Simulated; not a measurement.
# ZrO2 (Pca2_1):V_O (site 2), thermodynamic levels from a 96-atom cell

Wanted: the transition levels of a vacancy in ZrO2 (Pca2_1), from a cell of 96 host atoms with 1 O taken out.

Method: place-levels on PBEsol runs: charge-transition levels and formation energies with image-charge correction and potential alignment at the atomic sites; PAW set soft_1.

**1. Set-up**

The cell holds 95 atoms: 32 Zr and 63 O. Its edges and angles: a = 10.514 Å, b = 11.386 Å, c = 10.141 Å, α = 90.0°, β = 90.0°, γ = 62.5°. It derives from ZrO2 (space group Pca2_1). Nearest the centre at fractional (0.269, 0.731, 0.500): Zr4 at 2.13 Å, Zr32 at 2.13 Å, Zr29 at 2.24 Å, Zr1 at 2.25 Å, O41 at 2.53 Å, O33 at 2.54 Å, O9 at 2.54 Å, O90 at 2.66 Å.

Screening for the image-charge correction: ε∞ = (5.41, 5.73, 5.43), ε0 = (22.67, 29.02, 27.41), from a response run on this crystal (DFPT, PBEsol) at that run's own cell.

The cell's shortest repeat is 10.1 Å.

**2. The runs of each charge state**

A transition level is the Fermi level at which two charge states cost the same, so each charge needs its own total energy, at its own relaxed structure.

Each atom starts 0.05 Å or so off its site in a random direction. Forces are taken at one point at (¼, ¼, ¼). The cell holds 1 electron more than the neutral one, with a uniform background that keeps it neutral on the whole. The electron count is odd, so at least one spin is unpaired; this run locks the moment at 1 μB.

The sampling was tested on the host first: at the k-points planned (1x1x1 shifted 0.25 0.25 0.25) its energy lies 0.000 eV an atom from the dense-mesh value, under the bound of 0.02 eV set for this test; that bounds the host's error, not the defect's.

One of the inputs; charge, spin and start change from state to state.

Contents of qm1_M1.relax/input.yaml:

```yaml
crystal:
  lattice:
    - [5.25687232, 0.0, 0.0]
    - [5.25687232, 10.1001496, 0.0]
    - [0.0, 0.0, 5.07055471]
  atoms:
    - { symbol: Zr, position: [0.16486166, 0.86641349, 0.74732522] }
    - { symbol: Zr, position: [0.66486166, 0.36641349, 0.74732522] }
    - { symbol: Zr, position: [0.39768863, 0.13358651, 0.74732522] }
    - { symbol: Zr, position: [0.89768863, 0.63358651, 0.74732522] }
    - { symbol: Zr, position: [0.33513834, 0.63358651, 0.24732522] }
    - { symbol: Zr, position: [0.83513834, 0.13358651, 0.24732522] }
    - { symbol: Zr, position: [0.10231137, 0.36641349, 0.24732522] }
    - { symbol: Zr, position: [0.60231137, 0.86641349, 0.24732522] }
    - { symbol: O, position: [0.500915, 0.73094175, 0.50007719] }
    - { symbol: O, position: [1.000915, 0.23094175, 0.50007719] }
    - { symbol: O, position: [0.40211746, 0.96502243, 0.60859858] }
    - { symbol: O, position: [0.90211746, 0.46502243, 0.60859858] }
    - { symbol: O, position: [0.33216231, 0.53497757, 0.60859858] }
    - { symbol: O, position: [0.83216231, 0.03497757, 0.60859858] }
    - { symbol: O, position: [0.4627985, 0.26905825, 0.50007719] }
    - { symbol: O, position: [0.9627985, 0.76905825, 0.50007719] }
    - { symbol: O, position: [0.16783769, 0.96502243, 0.10859858] }
    - { symbol: O, position: [0.66783769, 0.46502243, 0.10859858] }
    - { symbol: O, position: [-0.000915, 0.76905825, 7.719e-05] }
    - { symbol: O, position: [0.499085, 0.26905825, 7.719e-05] }
    - { symbol: O, position: [0.09788254, 0.53497757, 0.10859858] }
    - { symbol: O, position: [0.59788254, 0.03497757, 0.10859858] }
    - { symbol: O, position: [0.0372015, 0.23094175, 7.719e-05] }
    - { symbol: O, position: [0.5372015, 0.73094175, 7.719e-05] }
  supercell: [2, 1, 2]
  defects: [{ vacancy: 47 }]
total_charge: -1
basis:
  ecutwfc: 420
  xc_grid: 2
hamiltonian:
  xc: pbesol
  pseudopotentials: { kind: paw, paw: { folder: soft_1 }, xc_functional: pbe }
kpoints:
  mp_grid: { grid: [1, 1, 1], shift: [0.25, 0.25, 0.25] }
magnetization:
  spin_polarized: true
  initial_magnetization: 1
  spin_locking: { lock_magnetization: hard }
scf:
  occupations: { method: fixed }
  max_iter: 60
output:
  forces: true
  charged_corrections:
    epsilon: [5.41, 5.73, 5.43]
    static_epsilon: [22.67, 29.02, 27.41]
relax:
  f_tol: 0.02
  max_steps: 80
  random_displacement: { amplitude: 0.05, seed: 4616 }
checkpoint:
  write: "../qm1_M1.relax.run"
  compress: false
  write_wavefunctions: true
  write_every: 100000
```

Run with:

```sh
> dft run input.yaml --threads 8 --pin off --max-ram 15073MiB --backend cpu --events-out ev --progress --plain --runs-dir out
```

The relaxed structure is kept and the sampling changed to a 2×2×2 shifted mesh.

The run of this state that the levels use, under PBEsol:

Contents of qm1_M1.point/input.yaml:

```yaml
crystal:
  checkpoint: "../qm1_M1.relax.run"
  host: checkpoint
total_charge: -1
basis:
  ecutwfc: 420
  xc_grid: 2
hamiltonian:
  xc: pbesol
  pseudopotentials: { kind: paw, paw: { folder: soft_1 }, xc_functional: pbe }
kpoints:
  mp_grid: { grid: [2, 2, 2], shift: [0.5, 0.5, 0.5] }
magnetization:
  spin_polarized: true
  initial_magnetization: 1
  spin_locking: { lock_magnetization: hard }
scf:
  occupations: { method: fermi_dirac, width: 0.01 }
  max_iter: 60
output:
  forces: true
  eigenvalues: true
  charged_corrections:
    epsilon: [5.41, 5.73, 5.43]
    static_epsilon: [22.67, 29.02, 27.41]
    defect_position: [0.268601, 0.730942, 0.500039]
  eigenstates: { localisation: true }
  populations: true
  efg: {}
  band_densities: [{ bands: [v1, v1] }, { bands: [c1, c1] }]
  write_density: true
  write_potential: true
  volumetric_format: npy
checkpoint:
  read: "../qm1_M1.relax.run"
  write: "../qm1_M1.point.run"
  compress: false
  write_wavefunctions: false
  write_every: 100000
```

Relaxations under PBEsol at one point at (¼, ¼, ¼); times on 8 threads of Arm Neoverse V2, shared host:

```tsv
charge	moment (μB)	occupations	outcome	steps	largest displacement against the far atoms (Å)	time
−1	1	fixed	converged	9	0.15	4.4 min
0	0	fixed	converged	8	0.09	1.8 min
+1	1	fixed	converged	7	0.14	3.2 min
+2	0	fixed	converged	7	0.48	100 s
```

Single points under PBEsol at a 2×2×2 shifted mesh; times on 8 threads of Arm Neoverse V2, shared host:

```tsv
charge	moment (μB)	occupations	outcome	time
−1	1	fermi-dirac	converged	3.8 min
0	0	fermi-dirac	converged	98 s
+1	1	fermi-dirac	converged	3.5 min
+2	0	fermi-dirac	converged	88 s
```

Distances (Å) from the ideal centre to the nearest atoms after relaxation with PBEsol:

```tsv
charge	moment (μB)	1.	2.	3.	4.	5.	6.
−1	1	Zr 2.04	Zr 2.08	Zr 2.18	Zr 2.26	O 2.46	O 2.49
0	0	Zr 2.11	Zr 2.12	Zr 2.25	Zr 2.29	O 2.46	O 2.47
+1	1	Zr 2.20	Zr 2.24	Zr 2.32	Zr 2.38	O 2.41	O 2.44
+2	0	Zr 2.27	O 2.28	O 2.35	Zr 2.36	O 2.39	Zr 2.44
```

**3. place-levels, PBEsol**

A charged cell interacts with its images and the background, and its potential has another zero than the host's. place-levels removes the first by a point-charge model, screened by the static dielectric constant since the ions have relaxed around the charge, and the second by comparing potentials at atoms far from the defect.

The host is a run of the defect-free crystal in the same cutoffs, grids and k-points, so that basis and sampling errors cancel in part in the differences. Its band edges come from a run of the primitive cell that searches the zone for them. The host is run in a cell of 24 atoms on a matching mesh. Chemical potentials are energies per atom of O (O2 molecule), run with the same functional and cutoff.

Contents of levels.point.yaml:

```yaml
host:
  run: host.point.run
  levels_from: { run: edges.point.run }
states: [qm1_M1.point.run, q0.point.run, qp1_M1.point.run, qp2.point.run]
geometry_from:
  qm1_M1.point.run: qm1_M1.relax.run
  q0.point.run: q0.relax.run
  qp1_M1.point.run: qp1_M1.relax.run
  qp2.point.run: qp2.relax.run
  host.point.run: host.relax.run
chemical_potentials:
  O:
    energy: -558.291301
    dataset: <sha256 of the dataset>
epsilon: [5.41, 5.73, 5.43]
static_epsilon: [22.67, 29.02, 27.41]
vertical:
  - { from: qm1_M1.point.run, to: qm1_M1.point_neutral.run }
  - { from: qp1_M1.point.run, to: qp1_M1.point_neutral.run }
  - { from: qp2.point.run, to: qp2.point_neutral.run }
```

Run with:

```sh
> dft place-levels levels.point.yaml -- --threads 8 --pin off --max-ram 15073MiB
```

Numbers of over 12 decimals in the logs are rounded to 6 here.

What it wrote:

```text
[... repeated set-up lines and file paths are left out, and long positions are rounded to six places ...]
(+2/+1) 2.513 eV above the valence edge, 1.350 eV under the conduction edge
(+1/0) 2.602 eV above the valence edge, 1.261 eV under the conduction edge
(0/-1) 3.735 eV above the valence edge, 0.128 eV under the conduction edge
formation energy of charge +2: +0.834 eV with the Fermi level at the valence edge
formation energy of charge +1: +3.346 eV with the Fermi level at the valence edge
formation energy of charge 0: +5.948 eV with the Fermi level at the valence edge
formation energy of charge -1: +9.683 eV with the Fermi level at the valence edge
vertical -1 to 0: no energy, since no alignment is typed
  the change from vertical[0].from (qm1_M1.point.run) to vertical[0].to (qm1_M1.point_neutral.run): by its potential at epsilon [5.41, 5.73, 5.43] it stands at 0.248 0.778 0.466, with an rms radius of about 2.9 Å (1.5 1.8 1.7 Å across the planes of the cell's [...]
vertical +1 to 0: no energy, since no alignment is typed
  the change from vertical[1].from (qp1_M1.point.run) to vertical[1].to (qp1_M1.point_neutral.run): by its potential at epsilon [5.41, 5.73, 5.43] it stands at 0.267 0.755 0.513, with an rms radius of about 2.5 Å (1.4 1.5 1.4 Å across the planes of the cell's [...]
vertical +2 to 0: no energy, since no alignment is typed
  the change from vertical[2].from (qp2.point.run) to vertical[2].to (qp2.point_neutral.run): by its potential at epsilon [5.41, 5.73, 5.43] it stands at 0.299 0.756 0.556, with an rms radius of about 3.9 Å (2.1 2.4 2.3 Å across the planes of the cell's [...]
  edges by pbesol of host.levels_from (edges.point.run), its mesh sampled to repeats of 26.28 Å (the valence edge +0.123 eV and the conduction edge -0.031 eV from those of the host's own run), gap 3.863 eV; the host is sampled to repeats of 22.77 Å
  the defect's cells are sampled to repeats of 22.77 Å, like sampling
  charge +2: -167647.2125 eV with its correction of +0.113 eV, at epsilon [22.67, 29.02, 27.41], aligned at sites: -0.0965 eV, mean over 52 atomic sites at or beyond 5.07 Å from the defect at [0.2686, 0.7309, 0.5000], with -0.002227 for the charge's moments [...]
  charge +1: -167633.5576 eV with its correction of -0.006 eV, at epsilon [22.67, 29.02, 27.41], aligned at sites: -0.0830 eV, mean over 52 atomic sites at or beyond 5.07 Å from the defect at [0.2686, 0.7309, 0.5000], with +0.000000 for the charge's moments [...]
  charge 0: +0.000 eV for its dipole among its images, +0.000 omitted
  charge -1: -167604.9367 eV with its correction of +0.143 eV, at epsilon [22.67, 29.02, 27.41], aligned at sites: -0.0668 eV, mean over 52 atomic sites at or beyond 5.07 Å from the defect at [0.2686, 0.7309, 0.5000], with +0.000000 for the charge's moments [...]
  of states[3] (qp2.point.run): it parts from the run at its places by a charge that spreads by about 2.4 Å along one vector (1.7 Å or more is wide), by its potential at epsilon [5.41, 5.73, 5.43], taken for that of held ions (one typed too small widens it), [...]
  of states[2] (qp1_M1.point.run): its displacements don't fall off away from the defect: farther atoms stand 0.014 Å off the host's places. [...]
  of states[0] (qm1_M1.point.run): it parts from the run at its places by a charge that spreads by about 1.8 Å along one vector (1.7 Å or more is wide), by its potential at epsilon [5.41, 5.73, 5.43], taken for that of held ions (one typed too small widens [...]
  of vertical[0].from (qm1_M1.point.run): its displacements don't fall off away from the defect: farther atoms stand 0.016 Å off the host's places. [...]
  of vertical[0].to (qm1_M1.point_neutral.run): its displacements don't fall off away from the defect: farther atoms stand 0.016 Å off the host's places. [...]
  of vertical[1].from (qp1_M1.point.run): its displacements don't fall off away from the defect: farther atoms stand 0.014 Å off the host's places. [...]
  of vertical[1].to (qp1_M1.point_neutral.run): its displacements don't fall off away from the defect: farther atoms stand 0.014 Å off the host's places. [...]
  of vertical[2].from (qp2.point.run): its displacements don't fall off away from the defect: farther atoms stand 0.037 Å off the host's places. [...]
  vertical[2].to (qp2.point_neutral.run): levels filled in part (TS 0.002 eV): its energy is of no whole electron's
  of vertical[2].to (qp2.point_neutral.run): its displacements don't fall off away from the defect: farther atoms stand 0.037 Å off the host's places. [...]
```

The job ended after 0.48 s (8 threads of Arm Neoverse V2, shared host).

Levels between the charges placed, in eV above the valence top:

```tsv
	gap (eV)	(+2/+1)	(+1/0)	(0/−1)
PBEsol	3.86	2.51	2.60	3.73
```

Corrections by state:

```tsv
charge	moment (μB)	image terms and alignment (eV)	band filling (eV)	ε used	over the lowest of its charge, as the program ranks them, band filling apart (eV)
+2	0.0	0.113	-	principal values (22.67, 27.41, 29.02)	0.000
+1	1.0	-0.006	-	principal values (22.67, 27.41, 29.02)	0.000
0	0.0	0.000	-	-	0.000
−1	1.0	0.143	-	principal values (22.67, 27.41, 29.02)	0.000
```

The charged structures listed were also run neutral, and place-levels reads from each pair, by the potential or the spins, how wide the charge is by which they differ; that can be the carrier of either run.

```tsv
charge	rms radius (Å)	spread where it is widest against the cell (Å)	wide from (Å)	reading
+2	3.9	2.41	1.75	wide
+1	2.5	1.53	1.75	narrow
−1	2.9	1.79	1.75	wide
```

The neutral runs of these pairs need not share the spin of the lowest neutral state, and very wide values only mean spread over the cell.

From the program's caveats on the states, each cut to its opening words:

- charge +2: it parts from the run at its places by a charge that spreads by about 2.4 Å along one vector (1.7 Å or more is wide), by its potential at epsilon [5.41, 5.73, [...]
- charge +2: the far atoms show a dipole or second moment of the defect's charge, for which the correction takes or leaves out 0.063 eV: further moments aren't read, and [...]
- charge +2: its displacements don't fall off away from the defect: farther atoms stand 0.037 Å off the host's places
- charge +1 (1 μB): its displacements don't fall off away from the defect: farther atoms stand 0.014 Å off the host's places
- charge −1 (1 μB): it parts from the run at its places by a charge that spreads by about 1.8 Å along one vector (1.7 Å or more is wide), by its potential at epsilon [5.41, 5.73, [...]
- charge −1 (1 μB): its displacements don't fall off away from the defect: farther atoms stand 0.016 Å off the host's places

Chemical potentials of the elements' reference phases, run alike. Formation energies (elemental references), with the Fermi level at the valence top and at the conduction bottom (gap 3.86 eV):

```tsv
charge	at valence top (eV)	at conduction bottom (eV)	correction included (eV)
+2	0.83	8.56	0.11
+1	3.35	7.21	-0.01
0	5.95	5.95	0.00
−1	9.68	5.82	0.14
```

Fermi level (eV), lowest formation energy (eV) and a bar from the least value:
```
     0.00       0.83 
     0.35       1.54 ####
     0.70       2.24 ########
     1.05       2.94 ############
     1.40       3.64 ################
     1.75       4.34 #####################
     2.11       5.05 #########################
     2.46       5.75 #############################
     2.81       5.95 ##############################
     3.16       5.95 ##############################
     3.51       5.95 ##############################
     3.86       5.82 #############################
```

**4. The same at the relaxations' own k-points**

The relaxations' own energies give the levels at their sampling, for comparison.

Contents of levels.relax_mesh.yaml:

```yaml
host:
  run: host.relax.run
  levels_from: { run: edges.relax.run }
states: [qm1_M1.relax.run, q0.relax.run, qp1_M1.relax.run, qp2.relax.run]
chemical_potentials:
  O:
    energy: -558.291301
    dataset: <sha256 of the dataset>
```

Run with:

```sh
> dft place-levels levels.relax_mesh.yaml -- --threads 8 --pin off --max-ram 15073MiB
```

What it wrote:

```text
(+2/+1) 2.518 eV above the valence edge, 1.345 eV under the conduction edge
(+1/0) 2.601 eV above the valence edge, 1.261 eV under the conduction edge
(0/-1) 3.735 eV above the valence edge, 0.128 eV under the conduction edge
formation energy of charge +2: +0.828 eV with the Fermi level at the valence edge
formation energy of charge +1: +3.346 eV with the Fermi level at the valence edge
formation energy of charge 0: +5.948 eV with the Fermi level at the valence edge
formation energy of charge -1: +9.682 eV with the Fermi level at the valence edge
  edges by pbesol of host.levels_from (edges.relax.run), its mesh sampled to repeats of 26.28 Å (the valence edge +0.122 eV and the conduction edge -0.041 eV from those of the host's own run), gap 3.863 eV; the host is sampled to repeats of 11.39 Å
[... the lines on each state left out ...]
```

The job ended after 0.16 s (8 threads).

Levels between neighbouring charges, in eV above the valence top:

```tsv
	gap (eV)	(+2/+1)	(+1/0)	(0/−1)
one point at (¼, ¼, ¼)	3.86	2.52	2.60	3.73
a 2×2×2 shifted mesh	3.86	2.51	2.60	3.73
```

Going from one point at (¼, ¼, ¼) to a 2×2×2 shifted mesh moves the levels that carry no band-filling term by up to 0.01 eV and formation energies against the elements by up to 0.01 eV.

**5. What came out**

```yaml
gap_of_the_host: 3.86 eV (PBEsol)
level_plus_2_plus_1: 2.51 eV above the valence top
level_plus_1_over_0: 2.60 eV above the valence top
level_0_minus_1: 3.73 eV above the valence top
lowest_of_the_charges_placed_just_above_the_valence_top_0p02_ev: +2
lowest_of_the_charges_placed_just_below_the_conduction_bottom_0p02_ev: −1
lowest_formation_energy_at_mid_gap_of_the_charges_run_elemental_references: 4.70 eV
```

Of the charges placed (−1, 0, +1 and +2), the lowest changes at 2.51 eV (+2/+1), 2.60 eV (+1/0) and 3.73 eV (0/−1) above the valence top, in a gap of 3.86 eV. (0/−1) lies nearer to a band edge than the share of the finite-size correction in it (0.14 eV), and that correction holds for a localised charge alone. (0/−1) lies 0.13 eV from a band edge, less than the doubt on such levels. Charges above +2 and below −1 were not placed, so these runs say nothing of levels that involve them. States placed: +2 at 0 μB; +1 at 1 μB; 0 at 0 μB; −1 at 1 μB. Other spin states or structures, where not listed, weren't placed. Going from one point at (¼, ¼, ¼) to a 2×2×2 shifted mesh moves the levels that carry no band-filling term by up to 0.01 eV and formation energies against the elements by up to 0.01 eV. Keep in mind: PBEsol makes the gap too small and tends to spread out bound carriers; where a gas molecule sets a chemical potential or the host's formation energy, its binding is uncorrected.

[Logs are printed without paths, hosts, clocks, repeated set-up lines and the standing remarks that a program may print on its own settings, such as how far it seeks lower states.]

[Hosts, paths, dates, database ids (printed as entryN), source tags and the programs' standing remarks are cut or masked in the printed files.]

[Where a table of states has a column of steps, it counts the stored structures, which are thinned; the runs took as many ionic steps or more.]

[A defect's name tells the site on which it was built; relaxed atoms can leave that site.]

[For some hosts the program warned that the k-mesh of the response run may be too coarse for force constants and the static dielectric constant; such warnings are not shown here.]
